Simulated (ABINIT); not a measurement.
# TlBr (Pm-3m): G0W0 with ABINIT, start to end, part 3 of 3

Wanted: ground state, empty states, screening and self-energy for TlBr (Pm-3m).

ABINIT 10.8.3; PBE and many-body steps on it, plane waves. Known limits of the many-body steps: not at the basis limit; no spin-orbit coupling; coarse k mesh.

So far. Step 4 (Empty states on the mesh, 4×4×4 mesh, 129 bands): On this mesh the gap is 1.862 eV. Step 5 (Screening, 4×4×4 mesh, 121 bands, screening to 136.1 eV): Local fields lower ε∞ by 14 %. On a Γ-centred mesh this coarse the value itself is usually too large, while a short band sum pulls it down.

## (6) Self-energy, 4×4×4 mesh, 121 bands, screening to 136.1 eV

The self-energy is evaluated for the states that the input lists, and the levels follow from it, in one-shot runs by the linearised quasiparticle equation.

This step: G0W0 on PBE, plane waves, norm-conserving pseudopotentials.

File run.abi:

```
acell 3*1.0 Angstrom
rprim 
  3.980000000000 0.000000000000 0.000000000000
  0.000000000000 3.980000000000 0.000000000000
  0.000000000000 0.000000000000 3.980000000000
ntypat 2
znucl 81 35
natom 2
typat 1 2
xred 
  0.000000000000 0.000000000000 0.000000000000
  0.500000000000 0.500000000000 0.500000000000
pp_dirpath "pseudos"
pseudos "Tl.upf, Br.upf"
ecut 34
ngkpt 4 4 4
nshiftk 1
shiftk 0 0 0
kptopt 1
chksymbreak 0
istwfk *1
occopt 1
irdwfk 1
optdriver 4
nband 121
gwcalctyp 0
ecutsigx 34
symsigma 1
nkptgw 2
kptgw 
  0.5000000000 0.0000000000 0.0000000000
  0.0000000000 0.0000000000 0.0000000000
bdgw 
  17 22
  17 21
ecuteps 5
irdscr 1
ppmodel 1
indata_prefix "in"
outdata_prefix "out"
tmpdata_prefix "tmp"
```

Run with:

```bash
$ OMP_NUM_THREADS=1 mpirun -n 4 abinit run.abi > log
```

Numbers of over 12 decimals in the logs are rounded to 6 here.

The program printed:

```text
.Version 10.8.3 of ABINIT. v10.8.2 released Aug 2026.

 Symmetries : space group Pm -3 m (#221); Bravais cP (primitive cubic)
[... echo of the input left out ...]
== DATASET  1 ==================================================================
-   mpi_nproc: 4, omp_nthreads: 1 (-1 if OMP is not activated)

--- !DatasetInfo
iteration_state: {dtset: 1, }
dimensions: {natom: 2, nkpt: 10, mband: 121, nsppol: 1, nspinor: 1, nspden: 1, mpw: 4068, }
cutoff_energies: {ecut:  34.0, pawecutdg:  -1.0, }
electrons: {nelect:   3.80000000E+01, charge:   0.00000000E+00, occopt:   1.00000000E+00, tsmear:   1.00000000E-02, }

 SIGMA: Calculation of the GW corrections

 Based on a program developped by R.W. Godby, V. Olevano, G. Onida, and L. Reining.
 Incorporated in ABINIT by V. Olevano, G.-M. Rignanese, and M. Torrent.
.Using double precision arithmetic ; gwpc =  8

[... cell and pseudopotentials left out ...]
--------------------------------------------------------------------------------

 ==== K-mesh for the wavefunctions ====
 Number of points in the irreducible wedge :    10
[... list of points left out ...]
 Together with 48 symmetry operations and time-reversal symmetry
 yields    64 points in the full Brillouin Zone.

 ==== Q-mesh for screening function ====
 Number of points in the irreducible wedge :    10
[... list of points left out ...]
 Together with 48 symmetry operations and time-reversal symmetry
 yields    64 points in the full Brillouin Zone.

 vcoul_init : cutoff-mode = AUXILIARY_FUNCTION
 q-points for optical limit:   1
     1)      0.000010    0.000020    0.000030
 setmesh: FFT mesh size selected  =    40x   40x   40
          total number of points  =        64000

 Number of electrons calculated from density =   38.0000; Expected =   38.0000
 average of density, n =  0.089318
 r_s =    1.3878
 omega_plasma =   28.8287 [eV]

 === KS Band Gaps ===
  >>>> For spin  1
   Minimum direct gap =   1.8625 [eV], located at k-point      :   0.5000  0.0000  0.0000
   Fundamental gap    =   1.8625 [eV], Top of valence bands at :   0.5000  0.0000  0.0000
                                       Bottom of conduction at :   0.5000  0.0000  0.0000
 SIGMA fundamental parameters:
 PLASMON POLE MODEL  1
 number of plane-waves for SigmaX                 3959
 number of plane-waves for SigmaC and W            251
 number of plane-waves for wavefunctions          3959
 number of bands                                   121
 number of independent spin polarizations            1
 number of spinorial components                      1
 number of k-points in IBZ                          10
 number of q-points in IBZ                          10
 number of symmetry operations                      48
 number of k-points in BZ                           64
 number of q-points in BZ                           64
 number of frequencies for dSigma/dE                 9
 frequency step for dSigma/dE [eV]                0.25
 number of omega for Sigma on real axis              0
 max omega for Sigma on real axis  [eV]           0.00
 zcut for avoiding poles [eV]                     0.10

 EPSILON^-1 parameters (SCR file):
 dimension of the eps^-1 matrix on file            251
 dimension of the eps^-1 matrix used               251
 number of plane-waves for wavefunctions          3959
 number of bands                                   121
 number of q-points in IBZ                          10
 number of frequencies                               2
 number of real frequencies                          1
 number of imag frequencies                          1

 matrix elements of self-energy operator (all in [eV])

 Perturbative Calculation

--- !SelfEnergy_ee
iteration_state: {dtset: 1, }
kpoint     : [   0.500,    0.000,    0.000, ]
spin       : 1
KS_gap     :    1.862
QP_gap     :    3.408
Delta_QP_KS:    1.546
data: !SigmaeeData |
     Band     E0 <VxcDFT>   SigX SigC(E0)      Z dSigC/dE  Sig(E)    E-E0       E
       17   3.024 -14.779 -19.802   2.848   0.795  -0.258 -16.508  -1.730   1.294
       18   3.024 -14.779 -19.802   2.848   0.795  -0.258 -16.508  -1.730   1.294
       19   3.826 -14.940 -18.381   1.713   0.807  -0.239 -16.335  -1.395   2.431
       20   5.688  -9.447  -6.169  -3.098   0.832  -0.201  -9.297   0.150   5.839
       21   9.598 -10.016  -5.523  -3.778   0.825  -0.213  -9.426   0.590  10.187
       22   9.598 -10.016  -5.523  -3.778   0.825  -0.213  -9.426   0.590  10.187

--- !SelfEnergy_ee
iteration_state: {dtset: 1, }
kpoint     : [   0.000,    0.000,    0.000, ]
spin       : 1
KS_gap     :    8.321
QP_gap     :   10.296
Delta_QP_KS:    1.975
data: !SigmaeeData |
     Band     E0 <VxcDFT>   SigX SigC(E0)      Z dSigC/dE  Sig(E)    E-E0       E
       17   2.525 -13.885 -18.874   2.853   0.794  -0.260 -15.580  -1.695   0.830
       18   2.525 -13.885 -18.874   2.853   0.794  -0.260 -15.580  -1.695   0.830
       19   2.525 -13.885 -18.874   2.853   0.794  -0.260 -15.580  -1.695   0.830
       20  10.846  -8.544  -4.214  -3.992   0.828  -0.208  -8.264   0.280  11.126
       21  10.846  -8.544  -4.214  -3.992   0.828  -0.208  -8.264   0.280  11.126

== END DATASET(S) ==============================================================
================================================================================

 -outvars: echo values of variables after computation  --------
           etotal      0.0000000000E+00
            nband         121
             nkpt          10
          spgroup         221
 [... the other variables as echoed above ...]

 Calculation completed.
```

Run time: 19 s. Hardware: 4 MPI ranks of Arm Neoverse V1, shared host; peak memory 0.96 GiB; 75 s of CPU time.

This step gave:

```yaml
g0w0_gap_on_the_points_computed: 3.408 eV
starting_gap_on_the_mesh: 1.862 eV
k_of_the_valence_top: 0.5, 0, 0
k_of_the_conduction_bottom: 0.5, 0, 0
z_at_the_valence_top: 0.807
z_at_the_conduction_bottom: 0.832
least_direct_g0w0_gap_on_the_computed_points: 3.408 eV
```

The gap on the mesh goes from 1.86 eV to 3.41 eV, a correction of +1.55 eV.

Limits: finite bands, cutoff and mesh; no spin-orbit coupling; coarse k mesh. v1 is the top filled band, c1 the lowest empty one. The levels before and after the correction (eV, zero at the valence-band top of each column):

```csv
,conduction bottom,valence top
Kohn-Sham,1.86,0.00
G0W0,3.41,0.00
```

```csv
,level,energy (eV)
Kohn-Sham,(0.5 0 0) v3-v2,-0.802
Kohn-Sham,(0.5 0 0) v1,0.000
Kohn-Sham,(0.5 0 0) c1,1.862
Kohn-Sham,(0.5 0 0) c2-c3,5.772
G0W0,(0.5 0 0) v3-v2,-1.137
G0W0,(0.5 0 0) v1,0.000
G0W0,(0.5 0 0) c1,3.408
G0W0,(0.5 0 0) c2-c3,7.756
```

## (7) Where the time went

Times are wall times on 4 MPI ranks of Arm Neoverse V1, shared host, good to a factor of about two.

```csv
step,time,share,memory (GiB)
ground state,19 s,7 %,0.31
bands along the symmetry lines,23 s,9 %,0.32
empty states on the mesh,2.3 min,52 %,3.7
screening,67 s,25 %,1.0
self-energy,19 s,7 %,0.96
```

## (8) Summary of results

| Property | Result |
| --- | --- |
| PBE gap | 1.86 eV, direct |
| G0W0 gap on the mesh | 3.41 eV |
| GW settings | 4×4×4 mesh, 121 bands, screening to 136.1 eV, Godby-Needs plasmon pole |
| known limits | not at the basis limit; no spin-orbit coupling; coarse k mesh |

G0W0 moves the gap on the mesh from 1.86 eV to 3.41 eV (+1.55 eV), with Z of 0.81 and 0.83 at the edges. Local fields lower the RPA ε∞ on this mesh from 7.54 to 6.52; a Γ-centred mesh this coarse tends to raise both, most where the direct gap is narrow, while a short band sum lowers them. Only 2 of the mesh's irreducible points were corrected, so a valley elsewhere could overtake. The dearest step here is «empty states on the mesh». Bands and cutoff are finite, so the gap is not at the basis limit. The miss can reach some tenths of an eV and take either sign; the mesh is an error of its own. In the G0W0 run levels were corrected at 2 k points alone, so a gap called «on the mesh» is the least over those, and an edge elsewhere would be missed. The 4×4×4 mesh is coarse for this cell, which bears on the long-range parts of exchange and screening. Where an edge is built on 6p states of lead, bismuth or thallium, scalar-relativistic gaps usually stand too wide, by a few tenths to over one eV. The many-body steps are scalar-relativistic: spin-orbit coupling is not in them.

[Paths, hosts, dates, memory and timing lines, banners, echoed tables and standing remarks are left out of the program output.]

[Logs are printed without paths, hosts, clocks, repeated set-up lines and the standing remarks that a program may print on its own settings, such as how far it seeks lower states.]

[Runs of the session that timed out or met a known fault of the program may be left out.]

[Hosts, paths, dates, database ids (printed as entryN), source tags and the programs' standing remarks are cut or masked in the printed files.]

[G0W0 gaps are taken among the corrected bands and points alone; a level outside them can change the order at an edge.]

[Where the unnamed code stands beside ABINIT at settings called matched, ABINIT's density can come from a denser mesh and the files from another edition; pairs whose starting gaps differed by over 0.03 eV were left out, so agreement reads better than it is.]
